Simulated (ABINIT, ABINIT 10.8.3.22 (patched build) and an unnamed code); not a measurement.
# BN (P6_3/mmc): Bethe-Salpeter spectra with ABINIT

Wanted: excitons and ε₂ of BN (P6_3/mmc), with cost.

Program: ABINIT 10.8.3.22 (patched build) and the unnamed code. Level of theory: PBE and many-body steps on it, plane waves. Results are calculated unless marked as measured.

The database entry behind the starting cell differs from later determinations by our own check (about 0.3 % short, minor phase), so it need not match the best structure at ambient conditions.

**1. Set-up**

The structure is hexagonal, space group P6_3/mmc (No. 194). Conventional cell: a = 2.498 Å, b = 2.498 Å, c = 6.636 Å, α = 90.00°, β = 90.00°, γ = 120.00°. Nearest to B lie 3 N at 1.44 Å. N has 3 B at 1.44 Å nearest. Farther neighbours and most contacts between anions are not listed.

The cell and positions come from the Crystallography Open Database and are kept as given unless a step says otherwise.

**2. Empty states on the mesh, 3×3×2 mesh, 29 bands**

This step: ABINIT 10.8.3.22 (patched build); DFT, PBE, plane waves, norm-conserving pseudopotentials.

The sums over transitions need many empty states on a uniform mesh; this step solves for them.

The input, run.abi:

```
acell 3*1.0 Angstrom
rprim 
  2.498240000029 -0.000000000007 0.000000000000
  -1.249120000009 2.163539304779 0.000000000000
  0.000000000000 0.000000000000 6.635700000000
ntypat 2
znucl 5 7
natom 4
typat 1 1 2 2
xred 
  0.333333333333 0.666666666667 0.250000000000
  0.666666666667 0.333333333333 0.750000000000
  0.333333333333 0.666666666667 0.750000000000
  0.666666666667 0.333333333333 0.250000000000
pp_dirpath "pseudos"
pseudos "B.upf, N.upf"
ecut 36
ngkpt 3 3 2
nshiftk 1
shiftk 0 0 0
kptopt 1
chksymbreak 0
iscf -2
irdden 1
istwfk *1
nband 29
nbdbuf 4
tolwfr 1e-09
nstep 60
prtvol 0
indata_prefix "in"
outdata_prefix "out"
tmpdata_prefix "tmp"
```

Started as:

```console
abinit run.abi > log
```

Numbers of over 12 decimals in the logs are rounded to 6 here.

Log:

```text
.Version 10.8.3.22 of ABINIT. v10.8.2 released Aug 2026.

 Symmetries : space group P6_3/m m c (#194); Bravais hP (primitive hexag.)
[... echo of the input left out ...]
== DATASET  1 ==================================================================
-   mpi_nproc: 1, omp_nthreads: -1 (-1 if OMP is not activated)

--- !DatasetInfo
iteration_state: {dtset: 1, }
dimensions: {natom: 4, nkpt: 6, mband: 29, nsppol: 1, nspinor: 1, nspden: 1, mpw: 2505, }
cutoff_energies: {ecut:  36.0, pawecutdg:  -1.0, }
[...]
0.29934    0.48429    0.53462    0.53462    0.53915    0.53915    0.55934    0.58554
   0.65534    0.71796    0.92530    1.03603    1.06734    1.15432    1.15432    1.17149
   1.25714    1.25714    1.28913    1.30239    1.30239
 prteigrs : prtvol=0 or 1, do not print more k-points.

== END DATASET(S) ==============================================================
================================================================================

 -outvars: echo values of variables after computation  --------
            nband          29
             nkpt           6
          spgroup         194
 [... the other variables as echoed above ...]

 Calculation completed.
```

Wall time 7.4 s (1 MPI rank of Arm Neoverse V1, shared host); peak memory 0.06 GiB.

Numbers from this step:

```
gap                                                           : 4.687 eV
k of the valence top                                          : 0.3333, 0.3333, 0.5
k of the conduction bottom                                    : 0.3333, 0.3333, 0.5
least direct gap                                              : 4.687 eV
k points computed                                             : 6
lowest point of the top converged band, above the valence top : 27.97 eV
```

On this mesh the gap is 4.687 eV.

The density comes from a self-consistent run that is not shown.

**3. Screening, 3×3×2 mesh, 25 bands, screening to 98 eV**

The RPA dielectric matrix is built and inverted for each q.

This step: RPA screening on PBE, plane waves, norm-conserving pseudopotentials.

run.abi, as its differences from that of step 2:

```diff
@@ -22,10 +22,11 @@
 chksymbreak 0
-iscf -2
-irdden 1
 istwfk *1
-nband 29
-nbdbuf 4
-tolwfr 1e-09
-nstep 60
-prtvol 0
+occopt 1
+irdwfk 1
+optdriver 3
+nband 25
+ecuteps 3.6
+inclvkb 2
+awtr 1
+symchi 1
 indata_prefix "in"
```

Started as:

```console
abinit run.abi > log
```

Log:

```text
.Version 10.8.3.22 of ABINIT. v10.8.2 released Aug 2026.

 Symmetries : space group P6_3/m m c (#194); Bravais hP (primitive hexag.)
[... echo of the input left out ...]
== DATASET  1 ==================================================================
-   mpi_nproc: 1, omp_nthreads: -1 (-1 if OMP is not activated)

--- !DatasetInfo
iteration_state: {dtset: 1, }
dimensions: {natom: 4, nkpt: 6, mband: 25, nsppol: 1, nspinor: 1, nspden: 1, mpw: 2505, }
cutoff_energies: {ecut:  36.0, pawecutdg:  -1.0, }
[...]
--------------------------------------------------------------------------------
[... chi0 elements left out ...]
 For q-point:  0.000010 0.000020 0.000030
  dielectric constant =   4.7686
  dielectric constant without local fields =   5.0529

  Average fulfillment of the sum rule on Im[epsilon] for q-point    1 :     44.06  [%]
[... wings left out ...]
  q-point number  2        q = ( 0.333333, 0.000000, 0.000000) [r.l.u.]
--------------------------------------------------------------------------------
[... chi0 elements left out ...]
  Average fulfillment of the sum rule on Im[epsilon] for q-point    2 :     49.92  [%]

 [... 4 further q-points ...]
```

It took 4 s on 1 MPI rank; peak memory 0.1 GiB.

Numbers from this step:

```yaml
eps_infinity_with_local_fields_on_this_mesh_along_the_program_s_q_direction: 4.769
the_same_without_local_fields: 5.053
plasma_frequency: 24.80 eV
plane_waves_in_the_screening_matrix: 71
```

Local fields lower ε∞ by 6 %. On a Γ-centred mesh this coarse the value itself is usually too large, while a short band sum pulls it down.

**4. Self-energy, 3×3×2 mesh, 25 bands, screening to 98 eV**

The self-energy is evaluated for the states that the input lists, and the levels follow from it, in one-shot runs by the linearised quasiparticle equation.

This step: G0W0 on PBE, plane waves, norm-conserving pseudopotentials.

run.abi, as its differences from that of step 3:

```diff
@@ -25,8 +25,17 @@
 irdwfk 1
-optdriver 3
+optdriver 4
 nband 25
+gwcalctyp 0
+ecutsigx 36
+symsigma 1
+nkptgw 2
+kptgw 
+  0.3333333333 0.3333333333 0.5000000000
+  0.0000000000 0.0000000000 0.0000000000
+bdgw 
+  7 10
+  7 10
 ecuteps 3.6
-inclvkb 2
-awtr 1
-symchi 1
+irdscr 1
+ppmodel 1
 indata_prefix "in"
```

Started as:

```console
abinit run.abi > log
```

Log:

```text
.Version 10.8.3.22 of ABINIT. v10.8.2 released Aug 2026.

 Symmetries : space group P6_3/m m c (#194); Bravais hP (primitive hexag.)
[... echo of the input left out ...]
== DATASET  1 ==================================================================
-   mpi_nproc: 1, omp_nthreads: -1 (-1 if OMP is not activated)

--- !DatasetInfo
iteration_state: {dtset: 1, }
dimensions: {natom: 4, nkpt: 6, mband: 25, nsppol: 1, nspinor: 1, nspden: 1, mpw: 2505, }
cutoff_energies: {ecut:  36.0, pawecutdg:  -1.0, }
[...]
Band     E0 <VxcDFT>   SigX SigC(E0)      Z dSigC/dE  Sig(E)    E-E0       E
[...]
9   8.146  -8.633  -4.490  -3.009   0.868  -0.152  -7.648   0.985   9.130
       10  13.178 -13.714  -7.123  -3.550   0.820  -0.219 -11.219   2.495  15.674

== END DATASET(S) ==============================================================
================================================================================

 -outvars: echo values of variables after computation  --------
           etotal      0.0000000000E+00
            nband          25
             nkpt           6
          spgroup         194
 [... the other variables as echoed above ...]

 Calculation completed.
```

The job ended after 2.9 s (1 MPI rank; peak memory 0.11 GiB).

This step gave:

```yaml
g0w0_gap_on_the_points_computed: 5.973 eV
starting_gap_on_the_mesh: 4.687 eV
k_of_the_valence_top: 0.3333, 0.3333, 0.5
k_of_the_conduction_bottom: 0, 0, 0
least_direct_g0w0_gap_on_the_computed_points: 6.333 eV
```

The gap on the mesh goes from 4.69 eV to 5.97 eV, a correction of +1.29 eV.

The gap opens by 1.286 eV; the next steps shift the empty bands rigidly by 1.286 eV. The least direct G0W0 gap is 6.333 eV, so this shift leaves the direct transitions −0.36 eV off.

**5. Excitons**

Light makes an electron and a hole together. The Bethe-Salpeter equation adds their screened attraction and their exchange, in a window of bands around the gap.

This step: Bethe-Salpeter equation on PBE with a scissors shift, plane waves, norm-conserving pseudopotentials.

run.abi, as its differences from that of step 4:

```diff
@@ -25,17 +25,17 @@
 irdwfk 1
-optdriver 4
-nband 25
-gwcalctyp 0
-ecutsigx 36
-symsigma 1
-nkptgw 2
-kptgw 
-  0.3333333333 0.3333333333 0.5000000000
-  0.0000000000 0.0000000000 0.0000000000
-bdgw 
-  7 10
-  7 10
+optdriver 99
+bs_calctype 1
+mbpt_sciss 1.286 eV
+bs_loband 4
+nband 11
+bs_exchange_term 1
+bs_coulomb_term 11
+bs_coupling 0
+bs_algorithm 1
+bs_freq_mesh 0 12 0.1 eV
+zcut 0.15 eV
 ecuteps 3.6
+ecutwfn 18
+inclvkb 2
 irdscr 1
-ppmodel 1
 indata_prefix "in"
```

Started as:

```console
abinit run.abi > log
```

Log:

```text
.Version 10.8.3.22 of ABINIT. v10.8.2 released Aug 2026.

 Symmetries : space group P6_3/m m c (#194); Bravais hP (primitive hexag.)
[... echo of the input left out ...]
== DATASET  1 ==================================================================
-   mpi_nproc: 1, omp_nthreads: -1 (-1 if OMP is not activated)

--- !DatasetInfo
iteration_state: {dtset: 1, }
dimensions: {natom: 4, nkpt: 6, mband: 11, nsppol: 1, nspinor: 1, nspden: 1, mpw: 924, }
cutoff_energies: {ecut:  18.0, pawecutdg:  -1.0, }
electrons: {nelect:   1.60000000E+01, charge:   0.00000000E+00, occopt:   1.00000000E+00, tsmear:   1.00000000E-02, }

 Exciton: Calculation of dielectric properties by solving the Bethe-Salpeter equation
 in frequency domain and reciprocal space on a transitions basis set.
 Based on a program developed by L. Reining, V. Olevano, F. Sottile,
 S. Albrecht, and G. Onida. Incorporated in ABINIT by M. Giantomassi.

.Using double precision arithmetic ; gwpc =  8

[... cell and pseudopotentials left out ...]
--------------------------------------------------------------------------------

 ==== K-mesh for the wavefunctions ====
 Number of points in the irreducible wedge :     6
[... list of points left out ...]
 Together with 24 symmetry operations and time-reversal symmetry
 yields    18 points in the full Brillouin Zone.

 ==== Q-mesh for the screening function ====
 Number of points in the irreducible wedge :     6
[... list of points left out ...]
 Together with 24 symmetry operations and time-reversal symmetry
 yields    18 points in the full Brillouin Zone.

 vcoul_init : cutoff-mode = AUXILIARY_FUNCTION
 q-points for optical limit:   1
     1)      0.000010    0.000020    0.000030
 setmesh: FFT mesh size selected  =    12x   12x   36
          total number of points  =         5184

 ==== Fundamental parameters for the solution of the Bethe-Salpeter equation: ====
 Algorithm: Direct diagonalization.
 Dimension of the v, W matrices,  npweps  = 71
 Cutoff for the wavefunctions,    npwwfn  = 881
 Number of k-points in the IBZ,   nkibz   = 6
 Highest empty band included,     nband   = 11
 === Spin UP ===
 Number of resonant transitions          270
 Lowest occupied state                   4
 Highest occupied state                  8
 Lowest unoccupied state                 9
 Highest unoccupied state                11
 Minimum frequency [eV]           Emin    =   0.00
 Maximum frequency [eV]           Emax    =  12.00
 Frequency step [eV]              dE      =   0.10
 Lorentzian broadening [eV]       eta     =   0.15
 RPA L0 with KS energies and KS wavefunctions
 Scissors operator energy [eV] =          1.29
 Local fields effects (v term) included
 Excitonic effects (W term) included
 Full W_GG' included
 W is read from an external SCR file
 Resonant-only calculation (Hermitian case)

 Calculating epsilon_Macro(q-->0,w), along the following directions:
 q = (  0.650704  0.000000  0.000000) [r.l.u.]
 q = (  0.000000  0.650704  0.000000) [r.l.u.]
 q = (  0.000000  0.000000  1.995748) [r.l.u.]
 q = (  0.751369 -0.375684  0.000000) [r.l.u.]
 q = ( -0.000000  0.650704  0.000000) [r.l.u.]
 q = (  0.000000  0.000000  1.995748) [r.l.u.]
 Number of electrons calculated from density =   15.9896; Expected =   16.0000
 average of density, n =  0.066062
 r_s =    1.5346
 omega_plasma =   24.7932 [eV]

. Writing resonant excitonic Hamiltonian on file out_BSR; file size=   0.00 [Gb].
 Direct diagonalization of the resonant excitonic Hamiltonian, Matrix size= 270
. Using LAPACK sequential version.
 Excitonic eigenvalues in eV up to n=   32
   4.29143   4.29436   4.30256   4.30547   5.54281   5.56590   5.57630   5.57638
   5.85654   5.85656   5.86776   6.10149   6.31123   6.31135   6.31177   6.31190
   7.14151   7.14221   7.17874   7.17950   8.86963   8.87425   8.88840   8.98397
   9.21049   9.31278   9.36663   9.38209   9.38285   9.49903   9.50299   9.51819

 First excitonic eigenvalue=    4.29 [eV]
 Last  excitonic eigenvalue=   20.97 [eV]

 GW  direct gap       5.97  0.00 [eV]
 EXC direct gap       4.29  0.00 [eV]
 EXC binding energy   1.68  0.00 [eV]

 Excitonic eigenvalues up to the GW energy gap [eV]
  1 (  4.29  0.00)
  2 (  4.29  0.00)
  3 (  4.30  0.00)
  4 (  4.31  0.00)
  5 (  5.54  0.00)
  6 (  5.57  0.00)
  7 (  5.58  0.00)
  8 (  5.58  0.00)
  9 (  5.86  0.00)
 10 (  5.86  0.00)
 11 (  5.87  0.00)

 Macroscopic dielectric function:
 omega [eV] <KS_RPA_nlf>  <GW_RPA_nlf>  <BSE>
   0.0000   3.4797   0.0000   3.0546   0.0000   3.7126   0.0000
   0.1000   3.4804   0.0023   3.0549   0.0012   3.7137   0.0032
   0.2000   3.4827   0.0045   3.0561   0.0023   3.7168   0.0064
   0.3000   3.4864   0.0068   3.0580   0.0035   3.7221   0.0096
   0.4000   3.4918   0.0092   3.0608   0.0047   3.7295   0.0129
   0.5000   3.4986   0.0115   3.0643   0.0059   3.7392   0.0162
   0.6000   3.5071   0.0139   3.0686   0.0071   3.7511   0.0197
   0.7000   3.5172   0.0164   3.0737   0.0083   3.7653   0.0233
   0.8000   3.5289   0.0190   3.0796   0.0096   3.7820   0.0270
   0.9000   3.5425   0.0217   3.0864   0.0109   3.8012   0.0309

 Writing KS-RPA macroscopic dielectric function without local fields to file: out_RPA_NLF_MDF
 Writing GW-RPA macroscopic dielectric function without local fields to file: out_GW_NLF_MDF
 Writing EXC Macroscopic dielectric function to file: out_EXC_MDF

== END DATASET(S) ==============================================================
================================================================================

 -outvars: echo values of variables after computation  --------
           etotal      0.0000000000E+00
            nband          11
             nkpt           6
          spgroup         194
 [... the other variables as echoed above ...]

 Calculation completed.
```

Run time: 4.2 s. Hardware: 1 MPI rank; peak memory 0.06 GiB.

Numbers from this step:

* direct gap of the transition levels: 5.973 eV
* transitions in the window: 270
* first strong exciton (over a fiftieth of the strongest listed): 4.291 eV
* lowest state: 4.291 eV
* binding of the lowest state below the direct gap: 1.682 eV
* Coulomb term of one mesh cell: 0.9923 eV

The binding is 1.7 times the screened Coulomb term of one mesh cell (0.99 eV), so it is not shown settled.

The lowest state lies at 4.291 eV, 1.682 eV under the direct gap.

Lines within 3 meV are set at the lowest of them, and the highest group, which the list may cut short, is left out. Lines of the exciton spectrum (strongest = 100):

```csv
position (eV),lines merged,"oscillator strength, relative"
4.291,2,100
4.303,2,0.0
5.543,1,7.1
5.566,1,0.0
5.576,2,0.0
5.856,2,0.0
5.868,1,0.0
6.101,1,0.0
```

The ε₂ has structure finer than the step of the table below, so its rows give means over 0.5 eV, whole bins alone (the curve runs from 0 to 11.9 eV). Peaks (eV: height): BSE 4.30: 25.0, 9.90: 6.05; no electron-hole interaction 6.00: 16.4, 11.20: 7.29; Kohn-Sham, no shift 4.70: 16.5, 9.90: 7.18.

Mean over the three Cartesian directions of q; broadening 0.15 eV; transition window only. Limits: finite bands, cutoff and mesh; coarse k mesh; exciton not shown settled in the k mesh. ε₂ against photon energy; means over each step:

```csv
photon energy (eV),BSE,no electron-hole interaction,"Kohn-Sham, no shift"
0.5,0.0163,0.00590,0.0116
1.0,0.0354,0.0123,0.0247
1.5,0.0611,0.0196,0.0413
2.0,0.101,0.0286,0.0650
2.5,0.176,0.0408,0.103
3.0,0.351,0.0581,0.176
3.5,0.983,0.0855,0.351
4.0,7.93,0.134,1.03
4.5,11.2,0.235,8.09
5.0,1.42,0.521,10.4
5.5,1.48,2.23,1.60
6.0,0.482,12.4,0.497
6.5,0.268,5.66,0.552
7.0,0.660,0.843,0.273
7.5,0.371,0.443,0.186
8.0,0.241,0.507,0.241
8.5,0.668,0.206,0.745
9.0,2.11,0.196,1.41
9.5,2.77,0.349,4.43
10.0,4.38,1.06,5.38
10.5,1.71,2.29,1.73
11.0,1.02,5.96,1.63
11.5,2.42,3.39,1.43
```

**6. Triplet (no exchange term)**

run.abi, as its differences from that of step 5:

```diff
@@ -28,5 +28,5 @@
 mbpt_sciss 1.286 eV
-bs_loband 4
-nband 11
-bs_exchange_term 1
+bs_loband 5
+nband 10
+bs_exchange_term 0
 bs_coulomb_term 11
@@ -34,3 +34,3 @@
 bs_algorithm 1
-bs_freq_mesh 0 12 0.1 eV
+bs_freq_mesh 0 10 0.1 eV
 zcut 0.15 eV
```

Started as:

```console
abinit run.abi > log
```

Log:

```text
.Version 10.8.3.22 of ABINIT. v10.8.2 released Aug 2026.

 Symmetries : space group P6_3/m m c (#194); Bravais hP (primitive hexag.)
[... echo of the input left out ...]
== DATASET  1 ==================================================================
-   mpi_nproc: 1, omp_nthreads: -1 (-1 if OMP is not activated)

--- !DatasetInfo
iteration_state: {dtset: 1, }
dimensions: {natom: 4, nkpt: 6, mband: 10, nsppol: 1, nspinor: 1, nspden: 1, mpw: 924, }
cutoff_energies: {ecut:  18.0, pawecutdg:  -1.0, }
electrons: {nelect:   1.60000000E+01, charge:   0.00000000E+00, occopt:   1.00000000E+00, tsmear:   1.00000000E-02, }

 Exciton: Calculation of dielectric properties by solving the Bethe-Salpeter equation
 in frequency domain and reciprocal space on a transitions basis set.
 Based on a program developed by L. Reining, V. Olevano, F. Sottile,
 S. Albrecht, and G. Onida. Incorporated in ABINIT by M. Giantomassi.

.Using double precision arithmetic ; gwpc =  8

[... cell and pseudopotentials left out ...]
--------------------------------------------------------------------------------

 ==== K-mesh for the wavefunctions ====
 Number of points in the irreducible wedge :     6
[... list of points left out ...]
 Together with 24 symmetry operations and time-reversal symmetry
 yields    18 points in the full Brillouin Zone.

 ==== Q-mesh for the screening function ====
 Number of points in the irreducible wedge :     6
[... list of points left out ...]
 Together with 24 symmetry operations and time-reversal symmetry
 yields    18 points in the full Brillouin Zone.

 vcoul_init : cutoff-mode = AUXILIARY_FUNCTION
 q-points for optical limit:   1
     1)      0.000010    0.000020    0.000030
 setmesh: FFT mesh size selected  =    12x   12x   36
[...]
average of density, n =  0.066062
 r_s =    1.5346
 omega_plasma =   24.7932 [eV]

. Writing resonant excitonic Hamiltonian on file out_BSR; file size=   0.00 [Gb].
 Direct diagonalization of the resonant excitonic Hamiltonian, Matrix size= 144
. Using LAPACK sequential version.
 Excitonic eigenvalues in eV up to n=   32
   4.20459   4.20621   4.20776   4.20936   5.53932   5.54037   5.57630   5.57636
   5.79429   5.80127   5.85654   5.85657   6.31064   6.31097   6.31118   6.31151
   7.10610   7.10701   7.14479   7.14573   8.19284   8.27696   8.77725   8.80050
   8.81456   8.92511   9.20438   9.32399   9.34700   9.34849   9.42313   9.47126

 First excitonic eigenvalue=    4.20 [eV]
 Last  excitonic eigenvalue=   13.46 [eV]

 GW  direct gap       5.97  0.00 [eV]
 EXC direct gap       4.20  0.00 [eV]
 EXC binding energy   1.77  0.00 [eV]

 Excitonic eigenvalues up to the GW energy gap [eV]
  1 (  4.20  0.00)
  2 (  4.21  0.00)
  3 (  4.21  0.00)
[...]
11 (  5.86  0.00)
 12 (  5.86  0.00)

 Macroscopic dielectric function:
 omega [eV] <KS_RPA_nlf>  <GW_RPA_nlf>  <BSE>
   0.0000   2.8694   0.0000   2.5050   0.0000   3.1457   0.0000
   0.1000   2.8701   0.0021   2.5053   0.0011   3.1468   0.0032
   0.2000   2.8722   0.0043   2.5064   0.0021   3.1500   0.0064
[...]
0.8000   2.9157   0.0179   2.5279   0.0088   3.2162   0.0275
   0.9000   2.9284   0.0204   2.5341   0.0100   3.2357   0.0316

 Writing KS-RPA macroscopic dielectric function without local fields to file: out_RPA_NLF_MDF
 Writing GW-RPA macroscopic dielectric function without local fields to file: out_GW_NLF_MDF
 Writing EXC Macroscopic dielectric function to file: out_EXC_MDF

== END DATASET(S) ==============================================================
================================================================================

 -outvars: echo values of variables after computation  --------
           etotal      0.0000000000E+00
            nband          10
             nkpt           6
          spgroup         194
 [... the other variables as echoed above ...]

 Calculation completed.
```

It took 2.6 s on 1 MPI rank; peak memory 0.06 GiB.

The lowest triplet lies at 4.205 eV; without spin-orbit coupling triplets are dark, so no spectrum is read.

(Part 1 of 3 ends here.)

[Paths, hosts, dates, memory and timing lines, banners, echoed tables and standing remarks are left out of the program output.]

[Logs are printed without paths, hosts, clocks, repeated set-up lines and the standing remarks that a program may print on its own settings, such as how far it seeks lower states.]

[Runs of the session that timed out or met a known fault of the program may be left out.]

[Hosts, paths, dates, database ids (printed as entryN), source tags and the programs' standing remarks are cut or masked in the printed files.]

[G0W0 gaps are taken among the corrected bands and points alone; a level outside them can change the order at an edge.]

[Where the unnamed code stands beside ABINIT at settings called matched, ABINIT's density can come from a denser mesh and the files from another edition; pairs whose starting gaps differed by over 0.03 eV were left out, so agreement reads better than it is.]
